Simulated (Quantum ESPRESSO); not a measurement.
Consider TiS2 (P-3m1).

```xyz
3
Lattice="3.4120 0.0000 0.0000 -1.7060 2.9549 0.0000 0.0000 0.0000 5.6950" Properties=species:S:1:pos:R:3 pbc="T T T"
Ti    0.0000    0.0000    0.0000
S     1.7060    0.9850    4.2713
S     0.0000    1.9699    1.4238
```

Absorber: atom 2, with 3 Ti at 2.43 Å (pyramidal, site symmetry 3m). Method: Quantum ESPRESSO XSpectra, LDA, excited-electron core hole (neutral cell), 9-atom cell with 5.9 Å between holes, 6×6×6 k points, dipole transitions, Lorentzian half width 0.3 eV up to 4 eV, rising linearly to 2.5 eV at 25 eV.

The database entry behind the starting cell is an old determination (1949), so it need not match the best structure at ambient conditions.

Q: What does the S K edge look like?

Main maxima up to 24 eV above the zero (height): 1.1 eV (1.24), 2.8 eV (2.06), 9.6 eV (1.45) and 20.3 eV (1.08). A K edge sees empty p states; the first features are S p mixed into the empty d states of the Ti neighbours, and the broad ones above probably into the cations' higher empty bands. The total-energy difference is 2473.22 eV. One term is added: -16.82 eV, since the hole is spin-paired here and a spin-polarised one costs that much less in the free atom (computed apart). The photon energy is then 2456.39 eV. The functional leaves an error in such absolute values: in the free atom LDA prices this hole 9.1 eV below PBE (computed apart), and PBE is itself good to a few eV.

The S K spectrum (energy from the energy zero of the input (xe0, at the border of filled and empty states); intensity scaled to a mean of 1 over the first 20 eV; the points at xe0, where the cut of filled states can leave a spike, are interpolated; polarised curves are means over the symmetry-equivalent atoms):

| E (eV) | isotropic | ε ⊥ c | ε ∥ c |
| --- | --- | --- | --- |
| -2.0 | 0.05 | 0.05 | 0.04 |
| -1.4 | 0.07 | 0.07 | 0.06 |
| -0.8 | 0.11 | 0.12 | 0.10 |
| -0.2 | 0.30 | 0.31 | 0.28 |
| 0.4 | 0.81 | 0.87 | 0.68 |
| 1.0 | 1.22 | 1.36 | 0.93 |
| 1.6 | 0.93 | 0.91 | 0.97 |
| 2.2 | 0.89 | 0.97 | 0.74 |
| 2.8 | 2.05 | 2.22 | 1.72 |
| 3.4 | 1.07 | 0.92 | 1.37 |
| 4.0 | 0.38 | 0.32 | 0.51 |
| 4.6 | 0.23 | 0.21 | 0.27 |
| 5.2 | 0.26 | 0.24 | 0.30 |
| 5.8 | 0.42 | 0.38 | 0.50 |
| 6.4 | 0.68 | 0.63 | 0.80 |
| 7.0 | 0.94 | 0.90 | 1.01 |
| 7.6 | 1.16 | 1.15 | 1.18 |
| 8.2 | 1.32 | 1.35 | 1.26 |
| 8.8 | 1.42 | 1.45 | 1.36 |
| 9.4 | 1.45 | 1.48 | 1.38 |
| 10.0 | 1.43 | 1.48 | 1.33 |
| 10.6 | 1.37 | 1.41 | 1.30 |
| 11.2 | 1.29 | 1.31 | 1.27 |
| 11.8 | 1.17 | 1.18 | 1.15 |
| 12.4 | 1.06 | 1.07 | 1.04 |
| 13.0 | 0.98 | 1.00 | 0.94 |
| 13.6 | 0.93 | 0.95 | 0.88 |
| 14.2 | 0.90 | 0.91 | 0.86 |
| 14.8 | 0.89 | 0.90 | 0.87 |
| 15.4 | 0.91 | 0.91 | 0.90 |
| 16.0 | 0.94 | 0.94 | 0.94 |
| 16.6 | 0.97 | 0.97 | 0.98 |
| 17.2 | 0.99 | 0.98 | 1.01 |
| 17.8 | 1.01 | 0.99 | 1.04 |
| 18.4 | 1.03 | 1.01 | 1.06 |
| 19.0 | 1.05 | 1.04 | 1.08 |
| 19.6 | 1.07 | 1.07 | 1.09 |
| 20.2 | 1.08 | 1.09 | 1.08 |
| 20.8 | 1.08 | 1.09 | 1.06 |
| 21.4 | 1.06 | 1.07 | 1.04 |
| 22.0 | 1.03 | 1.05 | 1.01 |
| 22.6 | 1.00 | 1.01 | 0.98 |
| 23.2 | 0.96 | 0.96 | 0.95 |
| 23.8 | 0.93 | 0.93 | 0.92 |
| 24.4 | 0.90 | 0.90 | 0.90 |
| 25.0 | 0.89 | 0.89 | 0.89 |
| 25.6 | 0.88 | 0.88 | 0.87 |
| 26.2 | 0.88 | 0.88 | 0.86 |
| 26.8 | 0.88 | 0.89 | 0.86 |
| 27.4 | 0.88 | 0.89 | 0.87 |
| 28.0 | 0.88 | 0.89 | 0.87 |
| 28.6 | 0.89 | 0.89 | 0.89 |
| 29.2 | 0.90 | 0.89 | 0.91 |
| 29.8 | 0.91 | 0.90 | 0.93 |
| 30.4 | 0.93 | 0.91 | 0.97 |
| 31.0 | 0.95 | 0.92 | 1.01 |
| 31.6 | 0.98 | 0.94 | 1.05 |

The unit cell's mesh shows no gap over 0.35 eV. That is right for a metallic compound; for a small-gap or correlated insulator it would be the fault of the functional or of the assumed magnetic order, and the hole would be screened too well. The holes are only 5.9 Å apart, so the shape is probably not converged with cell size; no larger cell was run here. Lifetime broadening is put in by hand, and intensities beyond about 20 eV depend on it and on the partial waves. The structure is a published determination, not relaxed.

Run times and hardware (LDA, TiS2, cutoff 52 Ry), on shared hosts:

| program | run | atoms | k-mesh | core hole | hardware | wall time |
| --- | --- | --- | --- | --- | --- | --- |
| Quantum ESPRESSO's pw.x | SCF | 3 | 9×9×5 | – | 4 MPI ranks of Intel Xeon 6975P-C (Granite Rapids) | 7 s |
| Quantum ESPRESSO's pw.x | SCF | 9 | 5×5×5 | XCH | 4 MPI ranks of Intel Xeon 6975P-C (Granite Rapids) | 45 s |
| Quantum ESPRESSO's xspectra.x | a stored spectrum broadened anew | 9 | 6×6×6 | XCH | 1 thread of Intel Xeon 6975P-C (Granite Rapids) | 5.9 s |

Each time is that of one step. Some steps read the files of earlier runs, which need not all be listed here.

[Banner, clock and machine lines of the logs are left out without a mark of their own.]

[Logs are printed without paths, hosts, clocks, repeated set-up lines and the standing remarks that a program may print on its own settings, such as how far it seeks lower states.]

[Hosts, paths, dates, database ids (printed as entryN), source tags and the programs' standing remarks are cut or masked in the printed files.]

[Lists of maxima count a maximum above −3 eV only where it reaches 4 % of the highest in the window and stands out from its surroundings by 2 % of it (1.5 % where it reaches 55 %); shoulders and weaker maxima are passed over, and of the rest the first, up to two pre-edge ones and the few strongest are named.]

[This study's Quantum ESPRESSO runs used version 7.5.]
